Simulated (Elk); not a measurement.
# TiAg: spin-resolved bands and density of states

Aim: the bands and densities of states of TiAg in the lowest state of several starts.

Program: Elk 11.2.3 (patched build). Level of theory: PBEsol; all-electron APW+lo, Dirac cores, scalar-relativistic bands. Results are calculated unless marked as measured.

**1. The structure**

The structure is tetragonal, space group P4/mmm (No. 123). Conventional cell: a = 2.902 Å, b = 2.902 Å, c = 4.077 Å, α = 90.00°, β = 90.00°, γ = 90.00°. Nearest to Ti lie 8 Ag at 2.89 Å and 4 Ti at 2.90 Å. Nearest to Ag lie 8 Ti at 2.89 Å and 4 Ag at 2.90 Å. Farther neighbours are not listed.

**2. The magnetic state**

Bands and densities of states are read from a converged potential, so the magnetic state comes first.

This is the lowest of the starts that converged (antiferro q=(0,0,1/2) +-). Its cell is doubled, so bands are folded, the special points are those of the doubled cell and densities of states count per doubled cell.

The last three numbers of an atom's line are a seed field in its sphere. It points against the wanted moment and shrinks by the factor reducebf each loop.

elk.in reads:

```
tasks
  0

xctype
  22

rgkmax
  7.0

nempty
  12

swidth
  0.003

reducebf
  0.5

epsengy
  1e-05

maxscl
  100

lmaxi
  2

spinpol
  .true.

sppath
  './'

avec
  5.48398521366 0.00000000000 0.00000000000
  0.00000000000 5.48398521366 0.00000000000
  0.00000000000 0.00000000000 15.40882682020

atoms
  2
  'Ti.in'
  2
  0.5000000000 0.5000000000 0.2500000000   0.000000 0.000000 -0.030000
  0.5000000000 0.5000000000 0.7500000000   0.000000 0.000000 0.030000
  'Ag.in'
  2
  0.0000000000 0.0000000000 0.0000000000   0.000000 0.000000 0.000000
  0.0000000000 0.0000000000 0.5000000000   0.000000 0.000000 0.000000

ngridk
  8 8 4
```

Command:

```
> OMP_NUM_THREADS=4 elk
```

Numbers of over 12 decimals in the logs are rounded to 6 here.

What it wrote:

```text
┌─────────────────────────┐
│ Elk code version 11.2.3 │
└─────────────────────────┘

All units are atomic (Hartree, Bohr, etc.)

┌─────────────────────────────────────────────────┐
│ Ground-state run starting from atomic densities │
└─────────────────────────────────────────────────┘

Lattice vectors :
   5.483985214       0.000000000       0.000000000
   0.000000000       5.483985214       0.000000000
   0.000000000       0.000000000       15.40882682

Species : 1 (Ti)
 parameters loaded from : Ti.in
 name : titanium
 nuclear charge    :   -22.00000000
 electronic charge :    22.00000000
 atomic mass :    87256.20317
 muffin-tin radius :    2.400000000
 number of radial points in muffin-tin :    993
 inner part over the whole radius :   0.9985722337E-02
 number on inner part of muffin-tin    :    699
 approximate nuclear radius :   0.6805665174E-04
 number of mesh points to nuclear radius :    325
 atomic positions (lattice), magnetic fields (Cartesian) :
  1 :   0.00000000  0.00000000  0.00000000    0.00000000  0.00000000 -0.03000000
  2 :   0.00000000  0.00000000  0.50000000    0.00000000  0.00000000  0.03000000

Species : 2 (Ag)
 parameters loaded from : Ag.in
 name : silver
 nuclear charge    :   -47.00000000
 electronic charge :    47.00000000
 atomic mass :    196631.6998
 muffin-tin radius :    2.600000000
 number of radial points in muffin-tin :   1193
 inner part over the whole radius :   0.9869554211E-02
 number on inner part of muffin-tin    :    849
 approximate nuclear radius :   0.8648227117E-04
 number of mesh points to nuclear radius :    425
 atomic positions (lattice), magnetic fields (Cartesian) :
  1 :   0.50000000  0.50000000 -0.25000000    0.00000000  0.00000000  0.00000000
  2 :   0.50000000  0.50000000  0.25000000    0.00000000  0.00000000  0.00000000

Total number of atoms per unit cell :    4
Total muffin-tin volume :    263.0560249
 ratio of muffin-tin to unit cell volume :   0.5676571711

Spin treatment :
 spin-polarised
 global magnetic field (Cartesian) :    0.000000000       0.000000000       0.000000000
 collinear magnetisation in z-direction

Number of Bravais lattice symmetries :   16
Number of crystal symmetries         :   32
Crystal has inversion symmetry
Real symmetric eigensolver will be used

k-point grid :      8     8     4
k-point offset :    0.000000000       0.000000000       0.000000000
k-point set is reduced with full crystal symmetry group
Total number of k-points :       45

Muffin-tin radius times maximum |G+k| :    7.000000000
 using average radius
Maximum |G+k| for APW functions       :    2.800000000
Maximum (1/2)|G+k|²                   :    3.920000000
Maximum |G| for potential and density :    12.00000000
Constant for pseudocharge density :    8
 order of it for each species :   15  15
 order of it for pair densities of each species (exact exchange by exxq0 0: 15) :    9  11
Radial integration step length :    1

G-vector grid sizes :     21    21    60
Number of G-vectors :    13551

Maximum angular momentum used for
 APW functions            :    8
 outer part of muffin-tin :    6
 inner part of muffin-tin :    2

Number of empty states         :     48
Total number of valence states :    160
Total number of core states    :     76

Third-order local-orbitals added for an l without core states : T
Total number of local-orbitals :     72

Exchange-correlation functional :     22     0     0
 PBEsol, Phys. Rev. Lett. 100, 136406 (2008)
 gradient requirement :    1
 generalised gradient approximation (GGA)

Smearing type :    3
 Fermi-Dirac
Smearing width :   0.3000000000E-02
Effective electronic temperature (K) :    947.3250744

Mixing type :    3
 Broyden mixing, J. Phys. A: Math. Gen. 17, L317 (1984)

Kohn-Sham potential initialised from atomic data

┌──────────────────────────────┐
│ Self-consistent loop started │
└──────────────────────────────┘

┌─────────────────┐
│ Loop number : 1 │
└─────────────────┘

Energies :
 Fermi                       :     0.172820
 sum of occupied eigenvalues :     -7363.9406205591
 electron kinetic            :      12820.567735483
 core electron kinetic       :      12310.515383578
 Coulomb                     :     -24780.980918908
 Coulomb potential           :     -19733.396607636
 nuclear-nuclear             :     -1501.9436225287
 electron-nuclear            :     -26870.296114508
 Hartree                     :      3591.2588181292
 Madelung                    :     -14914.282615090
 xc potential                :     -451.04135212598
 xc effective B-field        :    -0.39539570702912E-01
 external B-field            :      0.000000
 exchange                    :     -366.92107619439
 correlation                 :     -7.873121
 electron entropic           :    -0.37647024600972E-02
 total energy                :     -12335.211145000
 (external B-field energy excluded from total)

Density of states at Fermi energy :    129.6009847
 (states/Hartree/unit cell)

Estimated indirect band gap :   0.6690706937E-03
 from k-point 6 to k-point 43
Estimated direct band gap   :   0.4342117058E-02
 at k-point 11

Charges :
 core                        :    76.00000000
 valence                     :    62.00000000
 interstitial                :    5.918898902
 muffin-tins (core leakage)
  species : 1 (Ti)
   atom 1                    :    20.67934007     ( -0.2204005671E-06)
   atom 2                    :    20.67934007     ( -0.2204005671E-06)
  species : 2 (Ag)
   atom 1                    :    45.36121048     ( -0.3321877671E-06)
   atom 2                    :    45.36121048     ( -0.3321877671E-06)
 total in muffin-tins        :    132.0811011
 total calculated charge     :    138.0017662
 total charge                :    138.0000000
 error                       :   0.1766176726E-02

Moments :
 interstitial                :  -0.3771562127E-17
 muffin-tins
  species : 1 (Ti)
   atom 1                    :   0.9891659842
   atom 2                    :  -0.9891659842
  species : 2 (Ag)
   atom 1                    :  -0.1673904392E-21
   atom 2                    :  -0.1673904392E-21
 total in muffin-tins        :   0.4440888751E-15
 total moment                :   0.4403173129E-15

[... earlier loops left out ...]

┌──────────────────┐
│ Loop number : 25 │
└──────────────────┘

Energies :
 Fermi                       :     0.270437
 sum of occupied eigenvalues :     -7360.8050900949
 electron kinetic            :      12841.981675715
 core electron kinetic       :      12310.778310541
 Coulomb                     :     -24801.041752811
 Coulomb potential           :     -19708.780338730
 nuclear-nuclear             :     -1501.9436225287
 electron-nuclear            :     -26935.402623683
 Hartree                     :      3636.3044934011
 Madelung                    :     -14946.651583446
 xc potential                :     -493.99415883604
 xc effective B-field        :    -0.12268294732618E-01
 external B-field            :      0.000000
 exchange                    :     -368.35060587749
 correlation                 :     -7.890084
 electron entropic           :    -0.38718975859942E-02
 total energy                :     -12335.304639080
 (external B-field energy excluded from total)

Density of states at Fermi energy :    129.0172010
 (states/Hartree/unit cell)

Estimated indirect band gap :   0.7316717948E-03
 from k-point 5 to k-point 3
Estimated direct band gap   :   0.1293492923E-02
 at k-point 5

Charges :
 core                        :    76.00000000
 valence                     :    62.00000000
 interstitial                :    5.255096066
 muffin-tins (core leakage)
  species : 1 (Ti)
   atom 1                    :    20.24746141     ( -0.2204206790E-06)
   atom 2                    :    20.24746141     ( -0.2204206790E-06)
  species : 2 (Ag)
   atom 1                    :    46.12499056     ( -0.3322784821E-06)
   atom 2                    :    46.12499056     ( -0.3322784821E-06)
 total in muffin-tins        :    132.7449039
 total calculated charge     :    138.0017292
 total charge                :    138.0000000
 error                       :   0.1729178099E-02

Moments :
 interstitial                :   0.2477272255E-16
 muffin-tins
  species : 1 (Ti)
   atom 1                    :   0.4491329236
   atom 2                    :  -0.4491329236
  species : 2 (Ag)
   atom 1                    :   0.9714728509E-22
   atom 2                    :   0.9714728509E-22
 total in muffin-tins        :   0.1942945702E-21
 total moment                :   0.2477291685E-16

┌──────────────────────────────┐
│ Self-consistent loop stopped │
└──────────────────────────────┘

Wrote STATE.OUT
```

Run time: 4.1 min. Hardware: 4 threads of Arm Neoverse V1, shared host; peak memory 0.52 GiB.

Spin moment in the muffin-tin sphere by atom:

```csv
atom,spin moment in the muffin-tin sphere (μB)
Ti1,0.449
Ti2,-0.449
Ag3,0.000
Ag4,0.000
```

This step gave:

```yaml
density_of_states_at_the_fermi_level: 4.741 states/eV/cell
moment_between_the_spheres: 0 μB
magnetization: 0 μB
final_state: antiferromagnetic
```

**3. Levels along a path and on the mesh**

The potential is kept. Point names follow a standard table for this cell's lattice and can differ from other conventions. The density of states is interpolated from the levels on the mesh (so its value at the Fermi level can differ from the smeared one of the ground-state run), and the bands are solved anew along a path of special points.

Changes to elk.in since step 2:

```diff
@@ -1,3 +1,5 @@
 tasks
-  0
+  10
+  20
+  15
 
@@ -42,4 +44,4 @@
   2
-  0.5000000000 0.5000000000 0.2500000000   0.000000 0.000000 -0.030000
-  0.5000000000 0.5000000000 0.7500000000   0.000000 0.000000 0.030000
+  0.5000000000 0.5000000000 0.2500000000   0.000000 0.000000 -0.000030
+  0.5000000000 0.5000000000 0.7500000000   0.000000 0.000000 0.000030
   'Ag.in'
@@ -51 +53,15 @@
   8 8 4
+
+wplot
+  300 60 1
+  -0.35000 0.25000
+
+plot1d
+  7 84
+  0.00000000 0.00000000 0.00000000
+  0.00000000 0.50000000 0.00000000
+  0.50000000 0.50000000 0.00000000
+  0.00000000 0.00000000 0.00000000
+  0.00000000 0.00000000 0.50000000
+  0.00000000 0.50000000 0.50000000
+  0.50000000 0.50000000 0.50000000
```

Command:

```
> OMP_NUM_THREADS=4 elk
```

What it wrote:

```text
┌─────────────────────────────────┐
│ Elk code version 11.2.3 started │
└─────────────────────────────────┘

Info(readinput): the functional depends on the density's gradient
 muffin-tin radial points multiplied by    2.00000
 (not where nrmtscf is given)

┌───────────────────┐
│ Current task : 10 │
└───────────────────┘

Info(findsymcrys): atomic basis shift (lattice) :
  0.5000000000      0.5000000000      0.7500000000
See GEOMETRY.OUT for new atomic positions

Info(writedos):
 Total density of states written to TDOS.OUT

 Partial density of states written to PDOS_Sss_Aaaaa.OUT
 for all species and atoms

 Spin-quantisation axis :    0.000000000       0.000000000       1.000000000

 Eigenvalues of a random matrix symmetrised with the site
 symmetries in the Yₗₘ basis written to ELMIREP.OUT for all
 species and atoms. Degenerate eigenvalues correspond to
 irreducible representations of each site symmetry group

 Interstitial density of states written to IDOS.OUT

 Fermi energy is at zero in plots

 DOS units are states/Hartree/unit cell

┌───────────────────┐
│ Current task : 20 │
└───────────────────┘

Info(bandstr):
 Band structure plot written to BAND.OUT

 Fermi energy is at zero in plot

 Vertex location lines written to BANDLINES.OUT

┌───────────────────┐
│ Current task : 15 │
└───────────────────┘

Info(writelsj):
 muffin-tin L, S and J expectation values written to LSJ.OUT

┌──────────────────┐
│ Elk code stopped │
└──────────────────┘
```

Wall time 63 s (4 threads); peak memory 0.55 GiB; 3.2 min of CPU time.

The electronic bands at the labelled points (eV, zero at the Fermi level; # counts the bands kept):

```
          point  up #14  up #15  up #16  up #18  down #14  down #15  down #16  down #18
              Γ   -1.07   -0.28   -0.18    1.53     -1.07     -0.28     -0.18      1.53
        halfway   -0.61   -0.11    0.00    1.23     -0.61     -0.11      0.00      1.23
              X   -0.72   -0.60   -0.53    0.02     -0.72     -0.60     -0.53      0.02
        halfway   -0.96   -0.70    0.32    1.27     -0.96     -0.70      0.32      1.27
              M   -0.81    1.39    1.39    1.75     -0.81      1.39      1.39      1.75
        halfway    0.27    0.31    0.53    1.05      0.27      0.31      0.53      1.05
              Γ   -1.07   -0.28   -0.18    1.53     -1.07     -0.28     -0.18      1.53
        halfway   -1.07   -0.50   -0.32    1.54     -1.07     -0.50     -0.32      1.54
              Z   -1.44   -1.06   -0.34    1.19     -1.44     -1.06     -0.34      1.19
        halfway   -1.18   -0.46    0.13    0.65     -1.18     -0.46      0.13      0.65
              R   -1.21   -0.50   -0.27    0.04     -1.21     -0.50     -0.27      0.04
0.53 of the way   -0.82   -0.59   -0.51    1.40     -0.82     -0.59     -0.51      1.40
              A   -0.43   -0.25   -0.25    1.98     -0.43     -0.25     -0.25      1.98
```

The density of states has structure finer than the step of the table below, so its rows give means over 0.5 eV, whole bins alone (the curve runs from -9.52 to 6.75 eV). Peaks (eV: height): up = down -5.55: 7.64, -5.06: 6.45, -4.57: 7.86, 1.85: 5.09; Ti1 d up -0.33: 0.902, 1.58: 2.07, 1.80: 2.30; Ti1 d down 0.16: 0.996, 2.18: 2.07; Ag3 d up -5.55: 3.10, -5.06: 2.67, -4.57: 3.50; Ag3 d down -5.55: 3.10, -5.06: 2.67, -4.57: 3.50.

Density of states against energy, zero at the Fermi level; means over each step; values in states/eV/cell:

| energy (eV) | up = down | Ti1 d up | Ti1 d down | Ag3 d up | Ag3 d down |
| --- | --- | --- | --- | --- | --- |
| -8.0 | 0 | 0 | 0 | 0 | 0 |
| -7.5 | 0.00482 | 0 | 4.3e-6 | 4.7e-5 | 4.7e-5 |
| -7.0 | 0.121 | 1.7e-4 | 2.3e-4 | 0.00269 | 0.00269 |
| -6.5 | 0.351 | 0.00140 | 0.00156 | 0.0478 | 0.0478 |
| -6.0 | 3.33 | 0.0323 | 0.0259 | 1.19 | 1.19 |
| -5.5 | 5.57 | 0.0644 | 0.0552 | 2.22 | 2.22 |
| -5.0 | 5.22 | 0.0680 | 0.0580 | 2.16 | 2.16 |
| -4.5 | 5.01 | 0.0438 | 0.0420 | 2.22 | 2.22 |
| -4.0 | 1.63 | 0.0195 | 0.0166 | 0.603 | 0.603 |
| -3.5 | 0.688 | 0.0193 | 0.0156 | 0.169 | 0.168 |
| -3.0 | 0.538 | 0.0306 | 0.0227 | 0.0607 | 0.0606 |
| -2.5 | 0.594 | 0.0526 | 0.0339 | 0.0552 | 0.0552 |
| -2.0 | 0.770 | 0.116 | 0.0670 | 0.0623 | 0.0623 |
| -1.5 | 0.948 | 0.186 | 0.115 | 0.0680 | 0.0680 |
| -1.0 | 1.89 | 0.493 | 0.289 | 0.0964 | 0.0964 |
| -0.5 | 2.13 | 0.804 | 0.374 | 0.0660 | 0.0660 |
| 0.0 | 2.68 | 0.776 | 0.788 | 0.0936 | 0.0935 |
| 0.5 | 2.48 | 0.716 | 0.833 | 0.0911 | 0.0911 |
| 1.0 | 1.42 | 0.453 | 0.573 | 0.0352 | 0.0352 |
| 1.5 | 2.76 | 1.40 | 0.773 | 0.0579 | 0.0576 |
| 2.0 | 4.10 | 1.47 | 1.82 | 0.0942 | 0.0945 |
| 2.5 | 1.73 | 0.446 | 0.856 | 0.0411 | 0.0412 |
| 3.0 | 0.854 | 0.231 | 0.319 | 0.0259 | 0.0259 |
| 3.5 | 0.681 | 0.181 | 0.197 | 0.0220 | 0.0220 |
| 4.0 | 0.789 | 0.174 | 0.291 | 0.0186 | 0.0186 |
| 4.5 | 0.833 | 0.181 | 0.244 | 0.0204 | 0.0204 |
| 5.0 | 0.645 | 0.114 | 0.150 | 0.0194 | 0.0194 |
| 5.5 | 0.241 | 0.0403 | 0.0468 | 0.00736 | 0.00736 |
| 6.0 | 0.583 | 0.105 | 0.114 | 0.0159 | 0.0159 |

**4. What came out**

```json
{
 "state": "antiferromagnetic",
 "largest moment": "0.449 μB"
}
```

Right at the Fermi level (the table gives means over its steps) the density of states is 2.6 states/eV a cell for spin up and 2.6 for spin down. Within the window shown, the centres of the Ti1 d states of the two spins lie 0.41 eV apart, a rough measure of the splitting of the spins. The state is the lowest of the starts that converged. These are Kohn–Sham levels without spin–orbit coupling.

[Logs and program files are shortened in this print: banners, set-up blocks, solver, clock and traceback lines can be left out without a mark of their own.]

[Logs are printed without paths, hosts, clocks, repeated set-up lines and the standing remarks that a program may print on its own settings, such as how far it seeks lower states.]

[Hosts, paths, dates, database ids (printed as entryN), source tags and the programs' standing remarks are cut or masked in the printed files.]

[Where a cell is said to come from a database of computed structures, the database is the Materials Project.]
